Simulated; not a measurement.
# Angle-resolved view of the (111) face of CsCl-type TiAl (slab Ti8Al9), part 2 of 3

Aim: the bands that angle-resolved photoemission would see on the (111) face of CsCl-type TiAl (slab Ti8Al9), and the vacuum level.

DFT, PBEsol, plane-wave PAW, default files, scalar-relativistic (the session's first sound run).

So far, work function, upper face (eV): step 3 (relaxation) 4.55.

## (4) Bands by layer

The main run: bands along the zone's path, each state's share in the top and middle regions, the DOS and the planar potential.

The input, input.yaml:

```yaml
crystal:
  lattice:
    - [4.4958754245, 0.0, 0.0]
    - [2.2479377122, 3.8935423298, 0.0]
    - [0.0, 0.0, 30.6834676494]
  atoms:
    - { symbol: Al, position: [0.3333333333, 0.3333333333, 0.734890814] }
    - { symbol: Ti, position: [0.6666666667, 0.6666666667, 0.7070163837] }
    - { symbol: Al, position: [0.0, 0.0, 0.6824409817] }
    - { symbol: Ti, position: [0.3333333333, 0.3333333333, 0.6479720678] }
    - { symbol: Al, position: [0.6666666667, 0.6666666667, 0.6185163561] }
    - { symbol: Ti, position: [0.0, 0.0, 0.589727479] }
    - { symbol: Al, position: [0.3333333333, 0.3333333333, 0.559818319] }
    - { symbol: Ti, position: [0.6666666667, 0.6666666667, 0.52990916] }
    - { symbol: Al, position: [0.0, 0.0, 0.5] }
    - { symbol: Ti, position: [0.3333333333, 0.3333333333, 0.47009084] }
    - { symbol: Al, position: [0.6666666667, 0.6666666667, 0.440181681] }
    - { symbol: Ti, position: [0.0, 0.0, 0.410272521] }
    - { symbol: Al, position: [0.3333333333, 0.3333333333, 0.3814836439] }
    - { symbol: Ti, position: [0.6666666667, 0.6666666667, 0.3520279322] }
    - { symbol: Al, position: [0.0, 0.0, 0.3175590183] }
    - { symbol: Ti, position: [0.3333333333, 0.3333333333, 0.2929836163] }
    - { symbol: Al, position: [0.6666666667, 0.6666666667, 0.265109186] }
kpoints:
  mp_grid: { grid: [12, 12, 1] }
scf:
  occupations: { method: fermi_dirac, width: 0.05 }
  n_extra_bands: 17
hamiltonian:
  xc: pbesol
  pseudopotentials: { kind: paw }
output:
  forces: true
  write_potential: true
  volumetric_format: []
  dos:
    projected:
      site_lists:
        layer_1: [0]
        layer_2: [1]
        layer_3: [2]
        middle: [7, 8, 9]
        other_layers: [3, 4, 5, 6, 10, 11, 12, 13, 14, 15, 16]
    de: 0.05
    e_range: [-30, 12]
    method: { smearing: { sigma: 0.15, scheme: gaussian } }
  eigenstates:
    kpoints:
      - [-0.33333333, 0.33333333, 0.0]
      - [-0.375, 0.3125, 0.0]
      - [-0.41666667, 0.29166667, 0.0]
      - [-0.45833333, 0.27083333, 0.0]
      - [0.5, 0.25, 0.0]
      - [0.45833333, 0.22916667, 0.0]
      # [... 30 more points ...]
      - [-0.375, 0.25, 0.0]
      - [-0.35416667, 0.29166667, 0.0]
    e_range: [-8.0, 4.0]
    unfold:
      supercell_matrix: [[1, 0, 0], [0, 1, 0], [0, 0, 1]]
      layers:
        axis: 3
        edges: [0.134745, 0.334794, 0.430314, 0.569686, 0.665205, 0.865253]
```

On the command line:

```bash
dft run input.yaml --threads 4 --pin off --max-ram 14336MiB --backend cpu --events-out ev --progress --plain --runs-dir out
```

Numbers of over 12 decimals in the logs are rounded to 6 here.

The log of the run:

```text
[...]
Crystal: 17 atoms, lattice volume = 537.110 Å³
Basis set: ecut = 420 eV, 10501 PW (Γ), exchange–correlation on 64×64×432 points (8 copies of the dense FFT grid, shifted against one another)
Bands: 79, of which v1, the nominal top of the filled ones, is band 62 counted from 1 (61 counted from 0)
Symmetry: 12 space group operations
[...]
k-points: 19 of 144
[...]
SCF iter   1: F=—  HF=-24512.091781 eV  |F-HF|=—  |Δ(HF+E_count)|=         —  Δρ=4.85e-3  dr2=2.55e-1  ethr=1.77e-3  ⟨swp⟩=8.4  Hψ=6857  notcnv=0
[...]
SCF iter   8: F=-24512.074875 eV  HF=-24512.074875 eV  |F-HF|=1.36e-8  |Δ(HF+E_count)|=   2.55e-8  Δρ=1.22e-6  dr2=1.15e-8  ethr=8.13e-11  ⟨swp⟩=14.0  Hψ=11575  notcnv=0
SCF 1 converged in 8 iterations: F = -24512.074875 eV  dr2 = 1.15e-8
[...]
SCF converged after 8 iterations
Free energy (F): -24512.074875 eV
[...]
Internal energy: -24511.885183 eV  (E = F + TS)
E sigma→0 (E₀):  -24511.980029 eV
Entropy (-TS):   -0.189692 eV (-11.158 meV/atom)
Fermi energy:    3.502143 eV
[...]
--- Forces (eV/Å), atoms counted from 1 ---
  atom   1  Al     0.00000000     0.00000000     0.00325098
  atom   2  Ti     0.00000000     0.00000000    -0.01714976
  atom   3  Al    -0.00000000    -0.00000000     0.00335560
  atom   4  Ti     0.00000000     0.00000000     0.01125213
  atom   5  Al     0.00000000     0.00000000    -0.00377505
  atom   6  Ti    -0.00000000    -0.00000000     0.03708482
  atom   7  Al    -0.00000000    -0.00000000    -0.13542430
  atom   8  Ti    -0.00000000     0.00000000    -0.16694399
  atom   9  Al    -0.00000000     0.00000000     0.00000000
  atom  10  Ti     0.00000000    -0.00000000     0.16694399
  atom  11  Al     0.00000000     0.00000000     0.13542430
  atom  12  Ti     0.00000000     0.00000000    -0.03708482
  atom  13  Al    -0.00000000    -0.00000000     0.00377505
  atom  14  Ti    -0.00000000    -0.00000000    -0.01125213
  atom  15  Al     0.00000000     0.00000000    -0.00335560
  atom  16  Ti    -0.00000000    -0.00000000     0.01714976
  atom  17  Al    -0.00000000    -0.00000000    -0.00325098
  max |Σ_I F_I| component: 3.24e-17 eV/Å
--- Band table (eV; the first three rows and the last of 19) ---
  k-point 0: bands = [... 58 lower, 3.4603, 3.5620, 3.9781, 3.9781, 4.0076, 4.0429, 4.0429, 4.3071, ... 13 higher]
  k-point 1: bands = [... 58 lower, 3.5700, 3.6847, 3.8656, 3.8687, 3.9403, 4.0199, 4.0701, 4.2007, ... 13 higher]
  k-point 2: bands = [... 58 lower, 3.5409, 3.6840, 3.7159, 3.7703, 3.9103, 3.9817, 4.0380, 4.1690, ... 13 higher]
  k-point 18: bands = [... 58 lower, 3.2311, 3.2360, 3.3287, 3.3444, 3.3444, 3.3967, 3.3967, 3.6708, ... 13 higher]
```

It took 39 s on 4 threads of Arm Neoverse V2, shared host; peak memory 2 GiB; 2.5 min of CPU time.

This step gave:

| Quantity | Value |
| --- | --- |
| zero of energy | Fermi level |
| share of occupied states in no projected shell | 0.0145 of the occupied states in the window |
| DOS at the Fermi level | 23.23 states/eV/cell |

A(k,E), total over k along the path and E. Zero: Fermi level.

Values in eV⁻¹, 12 rows by 16 columns, each cell a mean:
```
12.7 13.4 13.1 12.5 11.0 10.6  9.9 10.2 11.2 11.8 13.5 14.6 14.9 14.7 13.6 12.6
12.1 11.4  8.4  5.4  3.2  1.9  2.6  2.2  2.2  4.1  6.9 10.2 11.9 11.5 11.9 12.1
 4.8  5.4  7.0  7.2  6.1  3.8  2.9  3.1  4.5  6.0  6.3  5.5  4.8  5.4  4.5  4.8
 4.8  4.7  4.0  4.7  6.6 10.3 12.5 11.9  9.1  6.5  5.8  6.3  6.9  6.2  5.6  4.8
 3.0  3.4  4.9  5.6  6.3  6.2  5.1  5.4  6.4  7.0  7.3  6.5  6.0  4.8  3.6  3.2
 4.3  4.5  4.2  4.9  4.4  4.2  4.4  4.3  4.0  3.1  2.0  1.6  1.7  3.0  4.1  4.2
 4.0  3.3  2.8  2.3  2.7  1.8  1.4  1.5  2.3  3.0  1.9  1.5  1.5  1.6  2.6  3.9
 0.9  1.8  3.0  2.9  1.6  1.3  1.2  1.3  1.4  2.0  3.4  3.2  2.3  2.1  1.8  1.0
 4.3  4.5  3.6  1.8  1.3  1.3  1.3  1.3  1.3  1.4  2.6  3.1  3.6  3.8  4.7  4.4
 6.5  3.6  1.7  1.3  1.4  1.2  1.0  1.1  1.3  1.4  1.6  3.3  3.8  4.0  4.5  6.6
 1.1  2.2  1.6  1.4  1.2  0.6  0.6  0.5  0.8  1.3  1.5  2.0  3.7  3.4  2.5  0.9
 0.1  0.8  2.0  1.5  1.3  1.2  1.2  1.3  1.2  1.4  1.7  1.8  0.4  0.2  0.2  0.1
```
Columns: k along the path (Å⁻¹) from 0 to 2.20; rows upwards: E (eV) from -7.7 to 0.772.

A(k,E), top over k along the path and E. Zero: Fermi level.

Ten even steps from '_' (0.01 eV⁻¹) to '@' (3.41 eV⁻¹), each cell a mean:
```
@@@@@@%%**++++++++****##%%####**++++****++++++++++**####@@@@
******####%%%%##**++==--::--==++**####%%%%%%%%%%%%%%%%%%****
##**++++++==--::..______________....::==**%%@@@@@@##++++**##
::::------::..______________________..::--==========++==--::
..::::::--==++==::..__________..::==++++==----------::......
::::::::::--==++**####******######++--::::::::::::....::::::
::::::::::::::::--==++**####**====----::------------::::::::
..........::::::--------------------::--::::::::::::........
......::::::::------::::::::::::--::::::..........::::::::::
..::::....::::::......................__............::::....
--::::::......________________________..____________....::--
__....__....____....__________......______................__
........____..::..________________..::..________________....
________::--..______________________..::::............______
..::----::______________________________..::::::::::::::::..
==--......______________________________......::::::::::--==
----::..__________________________________........::::::::--
......__..______..______________..______....::::::..::......
______..__....________________________..__............______
________..____....________________..____..__________________
____________..____..............____....____________________
______________....______________....________________________
```
Columns: k along the path (Å⁻¹) from 0 to 2.20; rows upwards: E (eV) from -7.7 to 0.772.

A(k,E), middle over k along the path and E. Zero: Fermi level.

Ten even steps from '0' (0.03 eV⁻¹) to '9' (4.43 eV⁻¹), each cell a mean:
```
999877887656665678998899989999
334676545675346754458999997533
998665542112321123334445567899
223321100000000000123444434432
444444321000000012223222222234
443222345556665543222222223444
123322233455565544444323454321
111122223333333333334577422111
221223333333233334676544422222
122123357544444454211111242211
212321331122222212110000013212
121133101111111111100000001331
433310010000000001111000000124
000000111000000011111111111100
000012210000000001111111110000
111232101111111110111122222111
234311100000000000012111112332
742110000000000000001221111136
120100000000000000010121123442
011000000000000000001014432000
000100100000000000010110000000
000010011000000001001100000000
```
Columns: k along the path (Å⁻¹) from 0 to 2.20; rows upwards: E (eV) from -7.7 to 0.772.

Peaks of A(k,E) at the labelled points: for each region the eleven nearest the zero at most, each over 6 % of that point's highest, and the highest may be left out; weight and spread sum the levels within three half widths or 0.3 eV, so near peaks share levels. Peaks of the spectral function, the first 40 of 86 rows:

```csv
point,weight on,E (eV),A (1/eV),weight near the peak,rms spread of levels (eV)
K,total,-2.62,8.377,2,0
K,total,-2.02,4.739,1,0
K,total,-1.68,5.441,3,0.116
K,total,-1.44,9.265,4,0.176
K,total,-1.18,6.591,5,0.193
K,total,-1,9.514,3,0.085
K,total,-0.26,22.16,9,0.073
K,total,-0.16,23.24,9,0.073
K,total,0.18,10.86,4,0.142
K,total,0.66,20.01,10,0.133
K,top,-5.08,3.233,0.795,0
K,top,-3.94,1.486,0.359,0.004
K,top,-3.2,2.289,0.558,0.002
K,top,-2.62,1.53,0.365,0
K,top,-2.02,1.089,0.238,0
K,top,-1.68,1.282,0.556,0.123
K,top,-1.44,1.391,0.633,0.167
K,top,-1,1.176,0.32,0.077
K,top,-0.28,4.082,1.222,0.062
K,top,0.18,3.754,0.952,0.088
K,top,0.66,4.626,2.021,0.119
K,middle,-5.08,1.058,0.236,0
K,middle,-3.94,4.774,1.189,0.004
K,middle,-3.2,2.171,0.512,0.002
K,middle,-2.62,2.456,0.595,0
K,middle,-2.02,1.164,0.245,0
K,middle,-1.66,0.987,0.731,0.097
K,middle,-1.42,2.719,1.085,0.16
K,middle,-1.16,2.301,1.78,0.19
K,middle,-1,3.771,1.186,0.082
K,middle,-0.16,7.055,2.304,0.059
K,middle,0.56,5.26,2.266,0.096
Γ,total,-2.34,9.081,2,0
Γ,total,-1.92,9.897,3,0.144
Γ,total,-1.58,19.99,10,0.1
Γ,total,-1.4,22.15,10,0.1
Γ,total,0.04,6.731,2,0.051
Γ,total,0.5,19.2,5,0.029
Γ,total,0.82,17.29,7,0.146
Γ,top,-3,0.455,0.334,0.117
```

The DOS has structure finer than the step of the table below, so its rows give means over 0.5 eV, whole bins alone (the curve runs from -10.9 to 0.575 eV). Peaks (eV: height): total -5.03: 7.66, -1.32: 14.1; Ti 3d -1.32: 8.92; Al 3p -5.03: 1.95, -2.73: 6.36, -1.82: 5.89, 0.17: 3.99; Al 3s -5.62: 3.01, -5.03: 3.14; Ti 4s -7.72: 1.12, -7.22: 1.15, -6.72: 1.01, 0.07: 0.894.

* holds the states left over by the projection beside any projected weight of its own. DOS against E, zero at the Fermi level; means over each step; values in states/eV/cell:

```csv
E (eV),total,Ti 3d,Al 3p,Al 3s,Ti 4s,Ti 4p*
-10.0,0,0,0,0,0,0
-9.5,0.0103,0,3.1e-4,0.00313,0.00681,3.1e-5
-9.0,0.505,4.6e-4,0.0287,0.155,0.318,0.00237
-8.5,1.26,0.00483,0.142,0.405,0.701,0.0106
-8.0,1.90,0.0207,0.319,0.651,0.890,0.0237
-7.5,2.39,0.0513,0.503,0.875,0.918,0.0381
-7.0,3.16,0.126,0.767,1.25,0.950,0.0601
-6.5,3.67,0.239,0.955,1.60,0.791,0.0813
-6.0,5.13,0.557,1.31,2.50,0.636,0.125
-5.5,5.32,1.01,1.30,2.57,0.329,0.122
-5.0,6.32,1.67,1.59,2.59,0.363,0.105
-4.5,4.64,1.37,1.36,1.57,0.279,0.0625
-4.0,3.95,1.09,1.55,0.871,0.386,0.0549
-3.5,5.04,1.36,2.32,0.713,0.552,0.0882
-3.0,8.04,2.72,3.95,0.555,0.671,0.145
-2.5,11.6,4.66,5.51,0.600,0.572,0.214
-2.0,11.1,4.96,5.39,0.336,0.176,0.277
-1.5,13.0,7.58,4.45,0.373,0.171,0.388
-1.0,11.9,7.55,3.25,0.420,0.361,0.341
-0.5,9.81,7.16,1.81,0.223,0.341,0.272
0.0,22.7,17.9,3.07,0.372,0.820,0.606
```

This run's widths, added to any smearing of the DOS itself: Gaussian 0.6 eV, Lorentzian 0.1 eV plus 0.05 an eV of depth. The intensity by binding energy, zero at the Fermi level; values in % of the maximum within 13 eV:

```csv
binding energy (eV),21.2 eV,150 eV,1486.7 eV,2984.3 eV,5950 eV
-1,2.12,2.18,2.20,1.49,1.28
0,76.1,75.9,55.1,30.0,22.7
1,88.7,91.6,74.9,42.8,32.5
2,63.2,68.1,65.4,39.4,30.4
3,35.0,38.7,63.6,51.4,48.7
4,17.7,20.8,59.7,55.4,54.2
5,20.3,24.5,96.7,93.3,91.4
6,11.1,15.0,94.5,96.5,97.6
7,4.91,7.46,63.7,68.5,72.6
8,2.37,3.72,39.9,44.8,49.2
9,0.915,1.35,15.2,17.5,19.5
10,0.326,0.433,3.17,3.47,3.77
```

Maxima picked by a test of local sharpness, so broad peaks and shoulders can be missing; peaks within 0.45 eV of a curve's cut are left out. Valence peaks, by row:

```csv
photon energy (eV),binding energy (eV),height (% of the maximum within 13 eV),main shell,its share (%)
21.2,4.85,20.59,Ti 3d,80.41
21.2,1.2,91.44,Ti 3d,97.56
21.2,0.3,100,Ti 3d,98.51
150,4.9,24.79,Ti 3d,63.56
150,1.2,94.7,Ti 3d,90.75
150,0.3,100,Ti 3d,94.83
1487,5.55,100,Al 3s,80.78
1487,2.6,71.75,Ti 3d,32.59
1487,1.25,78.31,Ti 3d,55.19
1487,0.3,73.73,Ti 3d,64.8
2984,5.7,100,Al 3s,82.74
2984,2.75,53.69,Al 3s,42.62
2984,1.2,44.36,Al 3s,36.66
2984,0.3,40.33,Ti 3d,37.26
5950,5.75,100,Al 3s,81.03
5950,2.85,49.44,Al 3s,45.9
5950,1.15,33.26,Al 3s,46.96
5950,0.3,30.55,Ti 4s,48.74
```

The planar mean, electrostatic potential oscillates, so the rows of the table below give means over windows of 1.85 Å about each position, cut where the curve ends. Its maxima inside the range that stand out by 2 % of the span (Å: eV): 9.9: -4.72, 11.6: -5.03, 13.5: -4.76, 15.3: -4.74, 17.2: -4.76, 19.0: -5.03, 20.7: -4.72. Its minima: 8.9: -7.94, 11.1: -6.77, 12.4: -7.08, 14.2: -6.93, 16.5: -6.93, 18.3: -7.08, 19.6: -6.77, 21.7: -7.94.

From the Fermi level. Table of planar mean, electrostatic potential by z; means over each step:

z (Å), planar mean, electrostatic potential (eV) and a bar from the least value:
```
     0.93       4.55 ##############################
     2.78       4.55 ##############################
     4.63       4.54 ##############################
     6.48       3.60 ###########################
     8.33      -4.70 #####
    10.18      -6.00 #
    12.03      -6.32 #
    13.88      -6.19 #
    15.73      -6.17 #
    17.58      -6.23 #
    19.43      -6.07 #
    21.28      -6.51 
    23.13      -0.48 ################
    24.98       4.39 ##############################
    26.83       4.55 ##############################
    28.68       4.55 ##############################
    30.53       4.55 ##############################
```

Shapes are the site's partial DOS without matrix elements, which overweights lines from ligand s bands. Intensity against emission energy less the core level's binding energy, zero at the Fermi level; read off at these points; values in % of the unpolarised maximum:

```csv
emission energy less the core level's binding energy (eV),Al K-beta,"Al K-beta, E along x","Al K-beta, E along y","Al K-beta, E along z","Al L2,3",Ti L-alpha
-10.50,1.04,1.04,1.04,1.03,1.11,0.270
-10.00,1.34,1.34,1.34,1.33,1.67,0.318
-9.50,1.88,1.87,1.87,1.90,3.33,0.384
-9.00,3.03,3.00,3.00,3.08,8.64,0.485
-8.50,5.13,5.09,5.09,5.21,17.0,0.665
-8.00,8.19,8.16,8.16,8.25,26.3,0.998
-7.50,12.0,12.0,12.0,11.9,36.7,1.60
-7.00,16.3,16.5,16.5,15.9,50.1,2.66
-6.50,20.8,21.3,21.3,19.8,66.8,4.51
-6.00,25.4,26.1,26.1,24.1,91.8,7.89
-5.50,28.6,29.5,29.5,26.6,99.3,12.7
-5.00,31.2,32.1,32.1,29.3,93.6,17.1
-4.50,33.4,33.9,33.9,32.4,66.7,17.2
-4.00,39.6,39.6,39.6,39.6,42.1,16.9
-3.50,53.2,54.0,54.0,51.7,30.9,20.8
-3.00,78.3,81.7,81.7,71.3,25.8,35.5
-2.50,98.2,104,104,87.4,24.6,52.7
-2.22,99.9,105,105,89.6,19.4,57.4
-2.12,100.0,105,105,90.5,17.7,59.7
-2.00,99.5,104,104,91.4,16.2,63.4
-1.82,97.3,99.9,99.9,92.1,15.0,70.6
-1.50,88.0,86.1,86.1,91.6,16.6,85.1
-1.00,66.5,57.5,57.5,84.1,17.2,88.4
-0.50,45.3,37.7,37.7,58.8,10.9,91.3
0.00,27.6,23.4,23.4,30.9,7.53,76.5
0.50,9.40,8.18,8.18,10.0,0.777,13.2
1.00,4.47,4.08,4.08,4.85,0.444,3.90
```

Window up to 0.6 eV. Shell moments, by row:

```csv
element,shell,occupied states an atom,centre of occupied part (eV),rms width of occupied part (eV),centre up to the window's top (eV),rms width up to the window's top (eV)
Al,3s,1.024,-5.204,1.824,-5.071,1.99
Al,3p,2.097,-2.915,1.855,-2.528,2.036
Ti,4s,0.6119,-5.256,2.611,-4.681,2.999
Ti,4p*,0.1676,-2.567,2.146,-1.802,2.249
Ti,3d,3.096,-1.776,1.538,-0.9911,1.597
```

The spectra weight each projected shell by its atomic cross section (Dirac–Hartree–Slater) and angular factor, for linear light with the analyser at 30° from the polarisation. Broadening, on top of any smearing of the DOS itself: a Gaussian of 0.6 eV and a Lorentzian of 0.1 eV plus 0.05 times the binding energy (full widths), Fermi edge at 300 K. Each atom is damped by exp[−depth/(λ cos θ)], θ = 0° from the normal, λ from the universal curve. Curves are cut 10 eV under the photon energy, above any shell that the free atom's threshold puts out of reach, or at the lower edge of the window: 10.9 eV at 21.2 eV, 10.9 eV at 150 eV, 10.9 eV at 1486.7 eV, 10.9 eV at 2984.3 eV and 10.9 eV at 5950 eV. A star in tables and legends marks shells that hold the states left over by the projection (1.5 % of the filled ones), a stand-in for orbitals that the files don't project on. Dipole terms alone, which is rough above 3 keV; no background, satellites or final-state effects.

Share of each shell in the spectrum's area (%), by photon energy:

```csv
shell,21.2 eV,150 eV,1486.7 eV,2984.3 eV,5950 eV
Al 3s,4.6,7.8,51.1,60.9,62.1
Al 3p,1.6,8.8,8.3,4.6,2.2
Ti 4s,1.2,1.6,17.0,25.5,32.7
Ti 3d,92.4,81.6,22.6,8.3,2.6
```

(Part 2 of 3 ends here.)

[Logs are printed without paths, hosts, clocks, repeated set-up lines and the standing remarks that a program may print on its own settings, such as how far it seeks lower states.]

[Hosts, paths, dates, database ids (printed as entryN), source tags and the programs' standing remarks are cut or masked in the printed files.]

[Maps of the electrostatic potential energy from the program leave out the sawtooth potential of an applied field or a dipole correction, so their vacuum need not be flat; work functions include it.]
